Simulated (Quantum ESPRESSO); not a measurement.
## Collinear magnetic orders of Fe2As with Quantum ESPRESSO

A self-consistent run ends on one state, which hangs on the start. Several orders of Fe2As are started in Quantum ESPRESSO and their energies compared.

Calculated with Quantum ESPRESSO 7.5; PBE; plane waves with GBRV 1.5 PBE potentials, no spin-orbit coupling.

Most raw output is cut from this account.

The database entry behind the starting cell is an old determination (1935), so it need not match the best structure at ambient conditions.

## Step 1: Set-up

It takes space group P4/nmm (No. 129, tetragonal). Conventional cell: a = 3.627 Å, b = 3.627 Å, c = 5.973 Å, α = 90.00°, β = 90.00°, γ = 90.00°. Nearest to Fe lie 4 As at 2.41 Å and 8 Fe at 2.56 to 2.68 Å. Nearest to Fe lie 5 As at 2.42 to 2.59 Å and 4 Fe at 2.68 Å. Nearest to As lie 9 Fe at 2.41 to 2.59 Å. Farther neighbours are not listed.

Structure file:

```cif
data_structure
_symmetry_space_group_name_H-M 'P 1'
_symmetry_Int_Tables_number 1
_cell_length_a 3.6270
_cell_length_b 3.6270
_cell_length_c 5.9730
_cell_angle_alpha 90.000
_cell_angle_beta 90.000
_cell_angle_gamma 90.000
_cell_volume 78.58
loop_
_atom_site_label
_atom_site_type_symbol
_atom_site_fract_x
_atom_site_fract_y
_atom_site_fract_z
_atom_site_occupancy
Fe1 Fe 0.00000 0.00000 0.00000 1
Fe2 Fe 0.50000 0.50000 0.00000 1
Fe3 Fe 0.00000 0.50000 0.33000 1
Fe4 Fe 0.50000 0.00000 0.67000 1
As5 As 0.00000 0.50000 0.73500 1
As6 As 0.50000 0.00000 0.26500 1
```

The cell comes from the Crystallography Open Database.

## Step 2: Start 1: ferro ++++

The signs are those of the starting moments on the seeded atoms, the atoms that are given a moment.

pw.in reads:

```
&CONTROL
  calculation = 'scf'
  prefix = 'pwscf'
  outdir = './tmp'
  pseudo_dir = './pseudo'
  disk_io = 'nowf'
/
&SYSTEM
  ibrav = 0
  celldm(1) = 8
  nat = 6
  ntyp = 2
  ecutwfc = 40
  ecutrho = 280
  nbnd = 54
  occupations = 'smearing'
  smearing = 'fd'
  degauss = 0.00367493
  nspin = 2
  starting_magnetization(1) = 0.175
  starting_magnetization(2) = 0
/
&ELECTRONS
  conv_thr = 1.2d-08
  electron_maxstep = 150
  mixing_beta = 0.3
/
ATOMIC_SPECIES
Fe     55.8450 fe_pbe_v1.5.uspp.F.UPF
As     74.9216 as_pbe_v1.uspp.F.UPF
CELL_PARAMETERS alat
   0.8567545817522    0.0000000000000    0.0000000000000
   0.0000000000000    0.8567545817522    0.0000000000000
   0.0000000000000    0.0000000000000    1.4109167677987
ATOMIC_POSITIONS crystal
Fe      0.0000000000    0.0000000000    0.0000000000
Fe      0.5000000000    0.5000000000    0.0000000000
Fe      0.0000000000    0.5000000000    0.3300000000
Fe      0.5000000000    0.0000000000    0.6700000000
As      0.0000000000    0.5000000000    0.7350000000
As      0.5000000000    0.0000000000    0.2650000000
K_POINTS automatic
8 8 8 0 0 0
```

Run with:

```console
OMP_NUM_THREADS=1 mpirun -n 4 pw.x -nk 4 -in pw.in > pw.out
```

Run time: 2.5 min. Hardware: 4 MPI ranks of Arm Neoverse V1, shared host; peak memory 0.69 GiB.

Spin moment in the atom's sphere by atom:

| atom | spin moment in the atom's sphere (μB) |
| --- | --- |
| Fe1 | 1.03 |
| Fe2 | 1.03 |
| Fe3 | 2.38 |
| Fe4 | 2.38 |
| As5 | -0.06 |
| As6 | -0.06 |

This step gave:

| Property | Result |
| --- | --- |
| smearing term TS | 0.05831 eV |
| magnetization | 6.652 μB |
| absolute magnetization | 7.351 μB |
| final state | ferromagnetic |

Spin density in the ac plane at fractional y = 0.000, with atoms of Fe and As within 0.2 Å of it.

Values in e/Å³, 23 rows by 14 columns, each cell a mean:
```
 1.7  1.3  0.4  0.1  0.0  0.0  0.0  0.0  0.0  0.0  0.0  0.1  0.6  1.5
 0.6  0.4  0.1  0.0  0.0  0.0  0.0  0.0  0.0  0.0  0.0  0.1  0.2  0.5
 0.1  0.1  0.0  0.0  0.0  0.0  0.0  0.0  0.0  0.0  0.0  0.0  0.0  0.1
 0.0  0.0  0.0  0.0  0.0  0.0  0.1  0.1  0.1  0.0  0.0  0.0  0.0  0.0
 0.0  0.0  0.0  0.0  0.0  0.1  0.3  0.3  0.2  0.1  0.0  0.0  0.0  0.0
 0.0  0.0  0.0  0.0  0.1  0.5  1.3  1.8  1.1  0.4  0.1  0.0  0.0  0.0
 0.0  0.0  0.0  0.1  0.3  1.3  3.3  4.3  2.7  0.8  0.2  0.0  0.0  0.0
 0.0  0.0  0.0  0.1  0.3  1.5  3.8  5.0  3.2  0.9  0.2  0.1  0.0  0.0
 0.0  0.0  0.0  0.1  0.2  0.8  2.1  3.0  1.7  0.5  0.2  0.0  0.0  0.0
 0.0  0.0  0.0  0.0  0.1  0.3  0.6  0.9  0.5  0.2  0.1  0.0  0.0  0.0
 0.0  0.0  0.0  0.0  0.0  0.1  0.1  0.1  0.1  0.1  0.0  0.0  0.0  0.0
 0.0  0.0  0.0  0.0  0.0  0.0  0.0  0.0  0.0  0.0  0.0  0.0  0.0  0.0
 0.0  0.0  0.0  0.0  0.0  0.0  0.0  0.0  0.0  0.0  0.0  0.0  0.0  0.0
 0.0  0.0  0.0  0.0  0.0  0.0  0.0  0.0  0.0  0.0  0.0  0.0  0.0  0.0
 0.0  0.0  0.0  0.0  0.0  0.0  0.0  0.0  0.0  0.0  0.0  0.0  0.0  0.0
 0.0  0.0  0.0  0.0  0.0  0.0  0.0  0.0  0.0  0.0  0.0  0.0  0.0  0.0
 0.0  0.0  0.0  0.0  0.0  0.0  0.0 -0.1  0.0  0.0  0.0  0.0  0.0  0.0
 0.0  0.0  0.0  0.0  0.0  0.0  0.0  0.0  0.0  0.0  0.0  0.0  0.0  0.0
 0.0  0.0  0.0  0.0  0.0  0.0  0.0  0.0  0.0  0.0  0.0  0.0  0.0  0.0
 0.1  0.1  0.0  0.0  0.0  0.0  0.0  0.0  0.0  0.0  0.0  0.0  0.1  0.1
 0.4  0.3  0.1  0.1  0.0  0.0  0.0  0.0  0.0  0.0  0.0  0.1  0.2  0.3
 1.4  0.9  0.3  0.1  0.0  0.0  0.0  0.0  0.0  0.0  0.0  0.1  0.5  1.1
 2.2  1.7  0.5  0.1  0.0  0.0  0.0  0.0  0.0  0.0  0.0  0.2  0.9  1.9
```
Columns run along a (3.6 Å), rows up along c (6.0 Å). Atoms in or near the plane, at fractional coordinates: Fe at (0.00, 0.00), Fe at (0.50, 0.67), As at (0.50, 0.26).

Valence density in the ac plane at fractional y = 0.000, with atoms of Fe and As within 0.2 Å of it. It is the smooth field of the valence electrons, not physical close to the nuclei.

Values in e/Å³, 23 rows by 14 columns, each cell a mean:
```
22 16  4  1  0  0  0  0  0  0  0  1  7 18
10  6  2  1  0  0  0  0  0  0  0  1  3  7
 2  1  1  0  0  0  0  0  0  0  0  0  1  1
 0  0  0  0  0  0  0  0  0  0  0  0  0  0
 0  0  0  0  0  1  1  2  1  1  0  0  0  0
 0  0  0  0  1  3  9 11  7  2  1  0  0  0
 0  0  0  0  1  8 20 22 17  5  1  0  0  0
 0  0  0  0  2 10 22 21 20  6  1  0  0  0
 0  0  0  0  1  5 14 18 12  3  1  0  0  0
 0  0  0  0  1  2  4  5  3  1  0  0  0  0
 0  0  0  0  0  0  1  1  1  0  0  0  0  0
 0  0  0  0  0  0  0  0  0  0  0  0  0  0
 0  0  0  0  0  0  0  1  0  0  0  0  0  0
 0  0  0  0  0  1  1  1  1  0  0  0  0  0
 0  0  0  0  0  1  0  0  0  1  0  0  0  0
 0  0  0  0  1  0  0  1  0  0  1  0  0  0
 0  0  0  0  1  0  1  3  1  0  1  0  0  0
 0  0  0  0  1  0  0  1  0  0  1  0  0  0
 0  0  0  0  1  1  0  0  0  1  1  0  0  0
 1  1  1  0  0  1  1  1  1  1  0  0  1  1
 6  4  1  1  0  0  0  0  0  0  0  1  2  4
20 13  4  1  0  0  0  0  0  0  0  1  6 16
20 20  6  1  0  0  0  0  0  0  0  2 10 22
```
Columns run along a (3.6 Å), rows up along c (6.0 Å). Atoms in or near the plane, at fractional coordinates: Fe at (0.00, 0.00), Fe at (0.50, 0.67), As at (0.50, 0.26).

## Step 3: Run 2 (antiferro +−+−)

pw.in reads:

```
&CONTROL
  calculation = 'scf'
  prefix = 'pwscf'
  outdir = './tmp'
  pseudo_dir = './pseudo'
  disk_io = 'nowf'
/
&SYSTEM
  ibrav = 0
  celldm(1) = 8
  nat = 6
  ntyp = 3
  ecutwfc = 40
  ecutrho = 280
  nbnd = 48
  occupations = 'smearing'
  smearing = 'fd'
  degauss = 0.00367493
  nspin = 2
  starting_magnetization(1) = 0.175
  starting_magnetization(2) = -0.175
  starting_magnetization(3) = 0
/
&ELECTRONS
  conv_thr = 1.2d-08
  electron_maxstep = 150
  mixing_beta = 0.3
/
ATOMIC_SPECIES
Fe1    55.8450 fe_pbe_v1.5.uspp.F.UPF
Fe2    55.8450 fe_pbe_v1.5.uspp.F.UPF
As     74.9216 as_pbe_v1.uspp.F.UPF
CELL_PARAMETERS alat
   0.8567545817522    0.0000000000000    0.0000000000000
   0.0000000000000    0.8567545817522    0.0000000000000
   0.0000000000000    0.0000000000000    1.4109167677987
ATOMIC_POSITIONS crystal
Fe1     0.0000000000    0.0000000000    0.0000000000
Fe2     0.5000000000    0.5000000000    0.0000000000
Fe1     0.0000000000    0.5000000000    0.3300000000
Fe2     0.5000000000    0.0000000000    0.6700000000
As      0.0000000000    0.5000000000    0.7350000000
As      0.5000000000    0.0000000000    0.2650000000
K_POINTS automatic
8 8 8 0 0 0
```

Elapsed: 6.7 min, on 4 MPI ranks; peak memory 0.85 GiB.

Spin moment in the atom's sphere by atom:

| atom | spin moment in the atom's sphere (μB) |
| --- | --- |
| Fe1 | 1.06 |
| Fe2 | -1.06 |
| Fe3 | 2.38 |
| Fe4 | -2.38 |
| As5 | -0.02 |
| As6 | 0.02 |

Numbers from this step:

```yaml
smearing_term_ts: 0.06825 eV
magnetization: 0 μB
absolute_magnetization: 7.404 μB
final_state: antiferromagnetic
```

Spin density in the ac plane at fractional y = 0.000, with atoms of Fe and As within 0.2 Å of it.

Values in e/Å³, 23 rows by 14 columns, each cell a mean:
```
 1.7  0.9  0.3  0.1  0.0  0.0  0.0  0.0  0.0  0.0  0.0  0.1  0.4  1.1
 0.7  0.4  0.1  0.1  0.0  0.0  0.0  0.0  0.0  0.0  0.0  0.1  0.2  0.5
 0.2  0.1  0.1  0.0  0.0  0.0  0.0  0.0  0.0  0.0  0.0  0.0  0.1  0.1
 0.0  0.0  0.0  0.0  0.0  0.0 -0.1 -0.1 -0.1  0.0  0.0  0.0  0.0  0.0
 0.0  0.0  0.0  0.0 -0.1 -0.2 -0.3 -0.3 -0.3 -0.1  0.0  0.0  0.0  0.0
 0.0  0.0  0.0  0.0 -0.2 -0.6 -1.4 -1.8 -1.2 -0.4 -0.1  0.0  0.0  0.0
 0.0  0.0  0.0 -0.1 -0.3 -1.3 -3.4 -4.4 -2.9 -0.8 -0.2 -0.1  0.0  0.0
 0.0  0.0  0.0 -0.1 -0.3 -1.5 -3.9 -5.0 -3.2 -0.9 -0.2 -0.1  0.0  0.0
 0.0  0.0  0.0 -0.1 -0.2 -0.9 -2.3 -3.1 -1.9 -0.6 -0.2 -0.1  0.0  0.0
 0.0  0.0  0.0  0.0 -0.1 -0.3 -0.7 -0.9 -0.6 -0.3 -0.1  0.0  0.0  0.0
 0.0  0.0  0.0  0.0  0.0 -0.1 -0.1 -0.1 -0.1 -0.1  0.0  0.0  0.0  0.0
 0.0  0.0  0.0  0.0  0.0  0.0  0.0  0.0  0.0  0.0  0.0  0.0  0.0  0.0
 0.0  0.0  0.0  0.0  0.0  0.0  0.0  0.0  0.0  0.0  0.0  0.0  0.0  0.0
 0.0  0.0  0.0  0.0  0.0  0.0  0.0  0.0  0.0  0.0  0.0  0.0  0.0  0.0
 0.0  0.0  0.0  0.0  0.0  0.0  0.0  0.0  0.0  0.0  0.0  0.0  0.0  0.0
 0.0  0.0  0.0  0.0  0.0  0.0  0.0  0.0  0.0  0.0  0.0  0.0  0.0  0.0
 0.0  0.0  0.0  0.0  0.0  0.0  0.0  0.0  0.0  0.0  0.0  0.0  0.0  0.0
 0.0  0.0  0.0  0.0  0.0  0.0  0.0  0.0  0.0  0.0  0.0  0.0  0.0  0.0
 0.0  0.0  0.0  0.0  0.0  0.0  0.0  0.0  0.0  0.0  0.0  0.0  0.0  0.0
 0.1  0.1  0.0  0.0  0.0  0.0  0.0  0.0  0.0  0.0  0.0  0.0  0.0  0.1
 0.5  0.3  0.1  0.0  0.0  0.0  0.0  0.0  0.0  0.0  0.0  0.0  0.1  0.3
 1.5  0.8  0.2  0.1  0.0  0.0  0.0  0.0  0.0  0.0  0.0  0.1  0.3  1.0
 2.2  1.2  0.3  0.1  0.0  0.0  0.0  0.0  0.0  0.0  0.0  0.1  0.5  1.4
```
Columns run along a (3.6 Å), rows up along c (6.0 Å). Atoms in or near the plane, at fractional coordinates: Fe at (0.00, 0.00), Fe at (0.50, 0.67), As at (0.50, 0.26).

Valence density in the ac plane at fractional y = 0.000, with atoms of Fe and As within 0.2 Å of it. It is the smooth field of the valence electrons, not physical close to the nuclei.

Ten steps, logarithmic in the rise over the least value, from '_' (0 e/Å³) to '@' (22 e/Å³), each cell a mean:
```
@@@@**--....______....==##@@
%%##==::....______....::++##
==--::..................--==
::..........::::............
..........--====--::........
____....--++##%%##==::....__
____....==##@@@@@@**--..____
______..==%%@@@@@@##--..____
______..--**%%@@%%++::..____
______..::==****++--..______
________..::----::....______
________....::::::....______
________....::::::....______
______....::::::::::....____
______..::::::..::::::..____
____....::....--..::::....__
____..::::..--++::..::....__
......::::..::--..::::::....
......::::::....::::::::....
----::::::::::::::::::::::--
##**==::::::::::::::::::==**
@@%%**--............::--##@@
@@@@##--............::==%%@@
```
Columns run along a (3.6 Å), rows up along c (6.0 Å). Atoms in or near the plane, at fractional coordinates: Fe at (0.00, 0.00), Fe at (0.50, 0.67), As at (0.50, 0.26).

## Step 4: Run 3, typed as antiferro q=(0,1/2,1/2) +−+−+−−+

This order needs a doubled cell of 12 atoms. The wavevector q is in fractions of the reciprocal vectors of the crystal's primitive cell, as the cells of these inputs are built from it; moments change sign between cells as cos(2π q·R).

pw.in reads:

```
&CONTROL
  calculation = 'scf'
  prefix = 'pwscf'
  outdir = './tmp'
  pseudo_dir = './pseudo'
  disk_io = 'nowf'
/
&SYSTEM
  ibrav = 0
  celldm(1) = 8
  nat = 12
  ntyp = 3
  ecutwfc = 40
  ecutrho = 280
  nbnd = 92
  occupations = 'smearing'
  smearing = 'fd'
  degauss = 0.00367493
  nspin = 2
  starting_magnetization(1) = 0.175
  starting_magnetization(2) = -0.175
  starting_magnetization(3) = 0
/
&ELECTRONS
  conv_thr = 2.4d-08
  electron_maxstep = 150
  mixing_beta = 0.3
/
ATOMIC_SPECIES
Fe1    55.8450 fe_pbe_v1.5.uspp.F.UPF
Fe2    55.8450 fe_pbe_v1.5.uspp.F.UPF
As     74.9216 as_pbe_v1.uspp.F.UPF
CELL_PARAMETERS alat
   0.8567545817522    0.0000000000000    0.0000000000000
   0.0000000000000    1.7135091635044    0.0000000000000
   0.0000000000000    0.8567545817522    1.4109167677987
ATOMIC_POSITIONS crystal
Fe1     0.0000000000    0.0000000000    0.0000000000
Fe2     0.0000000000    0.5000000000    0.0000000000
Fe1     0.5000000000    0.2500000000    0.0000000000
Fe2     0.5000000000    0.7500000000    0.0000000000
Fe1     0.0000000000    0.0850000000    0.3300000000
Fe2     0.0000000000    0.5850000000    0.3300000000
Fe2     0.5000000000    0.6650000000    0.6700000000
Fe1     0.5000000000    0.1650000000    0.6700000000
As      0.0000000000    0.8825000000    0.7350000000
As      0.0000000000    0.3825000000    0.7350000000
As      0.5000000000    0.8675000000    0.2650000000
As      0.5000000000    0.3675000000    0.2650000000
K_POINTS automatic
8 4 8 0 0 0
```

The job ended after 17 min (4 MPI ranks; peak memory 1.9 GiB).

Spin moment in the atom's sphere by atom:

| atom | spin moment in the atom's sphere (μB) |
| --- | --- |
| Fe1 | 1.62 |
| Fe2 | -1.62 |
| Fe3 | 1.62 |
| Fe4 | -1.62 |
| Fe5 | 2.43 |
| Fe6 | -2.43 |
| Fe7 | -2.43 |
| Fe8 | 2.43 |
| As9 | 0.00 |
| As10 | 0.00 |
| As11 | 0.00 |
| As12 | 0.00 |

Read from the output:

- smearing term TS: 0.1142 eV
- magnetization: 0 μB
- absolute magnetization: 17.38 μB
- final state: antiferromagnetic

## Step 5: Run 4, typed as antiferro q=(0,0,1/2) +−−++−−+

This order needs a doubled cell of 12 atoms.

pw.in reads:

```
&CONTROL
  calculation = 'scf'
  prefix = 'pwscf'
  outdir = './tmp'
  pseudo_dir = './pseudo'
  disk_io = 'nowf'
/
&SYSTEM
  ibrav = 0
  celldm(1) = 8
  nat = 12
  ntyp = 3
  ecutwfc = 40
  ecutrho = 280
  nbnd = 92
  occupations = 'smearing'
  smearing = 'fd'
  degauss = 0.00367493
  nspin = 2
  starting_magnetization(1) = 0.175
  starting_magnetization(2) = -0.175
  starting_magnetization(3) = 0
/
&ELECTRONS
  conv_thr = 2.4d-08
  electron_maxstep = 150
  mixing_beta = 0.3
/
ATOMIC_SPECIES
Fe1    55.8450 fe_pbe_v1.5.uspp.F.UPF
Fe2    55.8450 fe_pbe_v1.5.uspp.F.UPF
As     74.9216 as_pbe_v1.uspp.F.UPF
CELL_PARAMETERS alat
   0.8567545817522    0.0000000000000    0.0000000000000
   0.0000000000000    0.8567545817522    0.0000000000000
   0.0000000000000    0.0000000000000    2.8218335355974
ATOMIC_POSITIONS crystal
Fe1     0.0000000000    0.0000000000    0.0000000000
Fe2     0.0000000000    0.0000000000    0.5000000000
Fe2     0.5000000000    0.5000000000    0.0000000000
Fe1     0.5000000000    0.5000000000    0.5000000000
Fe1     0.0000000000    0.5000000000    0.1650000000
Fe2     0.0000000000    0.5000000000    0.6650000000
Fe2     0.5000000000    0.0000000000    0.3350000000
Fe1     0.5000000000    0.0000000000    0.8350000000
As      0.0000000000    0.5000000000    0.3675000000
As      0.0000000000    0.5000000000    0.8675000000
As      0.5000000000    0.0000000000    0.1325000000
As      0.5000000000    0.0000000000    0.6325000000
K_POINTS automatic
8 8 4 0 0 0
```

It took 19 min on 4 MPI ranks; peak memory 1.3 GiB; 75 min of CPU time.

Read from the output:

| Quantity | Value |
| --- | --- |
| smearing term TS | 0.1103 eV |
| magnetization | 0 μB |
| absolute magnetization | 16.30 μB |
| final state | antiferromagnetic |
| largest moment | 2.318 μB |

The typed signs were not kept.

## Step 6: Run 5 (antiferro q=(0,1/2,0) +−+−+−+−)

The cell is doubled to 12 atoms to hold this order.

pw.in reads:

```
&CONTROL
  calculation = 'scf'
  prefix = 'pwscf'
  outdir = './tmp'
  pseudo_dir = './pseudo'
  disk_io = 'nowf'
/
&SYSTEM
  ibrav = 0
  celldm(1) = 8
  nat = 12
  ntyp = 3
  ecutwfc = 40
  ecutrho = 280
  nbnd = 92
  occupations = 'smearing'
  smearing = 'fd'
  degauss = 0.00367493
  nspin = 2
  starting_magnetization(1) = 0.175
  starting_magnetization(2) = -0.175
  starting_magnetization(3) = 0
/
&ELECTRONS
  conv_thr = 2.4d-08
  electron_maxstep = 150
  mixing_beta = 0.3
/
ATOMIC_SPECIES
Fe1    55.8450 fe_pbe_v1.5.uspp.F.UPF
Fe2    55.8450 fe_pbe_v1.5.uspp.F.UPF
As     74.9216 as_pbe_v1.uspp.F.UPF
CELL_PARAMETERS alat
   0.8567545817522    0.0000000000000    0.0000000000000
   0.0000000000000    1.7135091635044    0.0000000000000
   0.0000000000000    0.0000000000000    1.4109167677987
ATOMIC_POSITIONS crystal
Fe1     0.0000000000    0.0000000000    0.0000000000
Fe2     0.0000000000    0.5000000000    0.0000000000
Fe1     0.5000000000    0.2500000000    0.0000000000
Fe2     0.5000000000    0.7500000000    0.0000000000
Fe1     0.0000000000    0.2500000000    0.3300000000
Fe2     0.0000000000    0.7500000000    0.3300000000
Fe1     0.5000000000    0.0000000000    0.6700000000
Fe2     0.5000000000    0.5000000000    0.6700000000
As      0.0000000000    0.2500000000    0.7350000000
As      0.0000000000    0.7500000000    0.7350000000
As      0.5000000000    0.0000000000    0.2650000000
As      0.5000000000    0.5000000000    0.2650000000
K_POINTS automatic
8 4 8 0 0 0
```

It took 17 min on 4 MPI ranks; peak memory 1.9 GiB; 68 min of CPU time.

Read from the output:

| Item | Value |
| --- | --- |
| smearing term TS | 0.1185 eV |
| magnetization | 0 μB |
| absolute magnetization | 16.68 μB |
| final state | antiferromagnetic |
| largest moment | 2.366 μB |

## Step 7: Start 6: antiferro q=(0,1/2,0) +−+−+−−+

This order needs a doubled cell of 12 atoms.

Edit pw.in of step 6 so:

```diff
@@ -43,4 +43,4 @@
 Fe2     0.0000000000    0.7500000000    0.3300000000
-Fe1     0.5000000000    0.0000000000    0.6700000000
-Fe2     0.5000000000    0.5000000000    0.6700000000
+Fe2     0.5000000000    0.0000000000    0.6700000000
+Fe1     0.5000000000    0.5000000000    0.6700000000
 As      0.0000000000    0.2500000000    0.7350000000
```

The job ended after 45 min (4 MPI ranks; peak memory 1.9 GiB).

Read from the output:

- smearing term TS: 0.1019 eV
- magnetization: 0 μB
- absolute magnetization: 16.60 μB
- final state: antiferromagnetic
- largest moment: 2.434 μB

## Step 8: Start 7: no spin polarisation

pw.in reads:

```
&CONTROL
  calculation = 'scf'
  prefix = 'pwscf'
  outdir = './tmp'
  pseudo_dir = './pseudo'
  disk_io = 'nowf'
/
&SYSTEM
  ibrav = 0
  celldm(1) = 8
  nat = 6
  ntyp = 2
  ecutwfc = 40
  ecutrho = 280
  nbnd = 48
  occupations = 'smearing'
  smearing = 'fd'
  degauss = 0.00367493
/
&ELECTRONS
  conv_thr = 1.2d-08
  electron_maxstep = 150
  mixing_beta = 0.3
/
ATOMIC_SPECIES
Fe     55.8450 fe_pbe_v1.5.uspp.F.UPF
As     74.9216 as_pbe_v1.uspp.F.UPF
CELL_PARAMETERS alat
   0.8567545817522    0.0000000000000    0.0000000000000
   0.0000000000000    0.8567545817522    0.0000000000000
   0.0000000000000    0.0000000000000    1.4109167677987
ATOMIC_POSITIONS crystal
Fe      0.0000000000    0.0000000000    0.0000000000
Fe      0.5000000000    0.5000000000    0.0000000000
Fe      0.0000000000    0.5000000000    0.3300000000
Fe      0.5000000000    0.0000000000    0.6700000000
As      0.0000000000    0.5000000000    0.7350000000
As      0.5000000000    0.0000000000    0.2650000000
K_POINTS automatic
8 8 8 0 0 0
```

The job ended after 57 s (4 MPI ranks; peak memory 0.51 GiB).

Numbers from this step:

* smearing term TS: 0.1281 eV
* final state: non-magnetic (no spin polarisation)

## Step 9: The states side by side

An order is kept where moments of 0.15 μB or more survive with the typed signs; meshes match where a doubled cell samples the same k points as the first cell.

Orders:

| start | final state | typed order kept | energy over the lowest (meV a seeded atom) | largest site moment (μB) | net moment (μB a cell of the first run) | mesh matched | CPU time (s) |
| --- | --- | --- | --- | --- | --- | --- | --- |
| ferro ++++ | ferromagnetic | yes | 16.81 | 2.38 | 6.652 | yes | 608.7 |
| antiferro +-+- | antiferromagnetic | yes | 125.5 | 2.384 | 0.001044 | yes | 1611 |
| antiferro q=(0,1/2,1/2) +-+-+--+ | antiferromagnetic | yes | 45.28 | 2.427 | 0 | yes | 4027 |
| antiferro q=(0,0,1/2) +--++--+ | antiferromagnetic | no | 0 | 2.318 | 0 | yes | 4504 |
| antiferro q=(0,1/2,0) +-+-+-+- | antiferromagnetic | yes | 70.51 | 2.366 | 0 | yes | 4083 |
| antiferro q=(0,1/2,0) +-+-+--+ | antiferromagnetic | yes | 60.91 | 2.434 | 0 | yes | 10789 |
| no spin polarisation | non-magnetic | - | 278.8 | 0 | 0 | yes | 227.6 |

## Step 10: Summary of results

| Item | Value |
| --- | --- |
| lowest state found | antiferromagnetic (from antiferro q=(0,0,1/2) +--++--+) |
| largest site moment | 2.32 μB |
| next state with moments | ferromagnetic, 16.8 meV a seeded atom higher |
| state without moments | 279 meV a seeded atom higher |

What this shows: 1 start left the typed signs, so such an energy belongs to the state reached, not the one typed. Only these 7 starts were compared; other wavevectors, canted and longer-period orders were not.

[Logs and program files are shortened in this print: banners, set-up blocks, solver, clock and traceback lines can be left out without a mark of their own.]

[Logs are printed without paths, hosts, clocks, repeated set-up lines and the standing remarks that a program may print on its own settings, such as how far it seeks lower states.]

[Hosts, paths, dates, database ids (printed as entryN), source tags and the programs' standing remarks are cut or masked in the printed files.]

[Where a cell is said to come from a database of computed structures, the database is the Materials Project.]
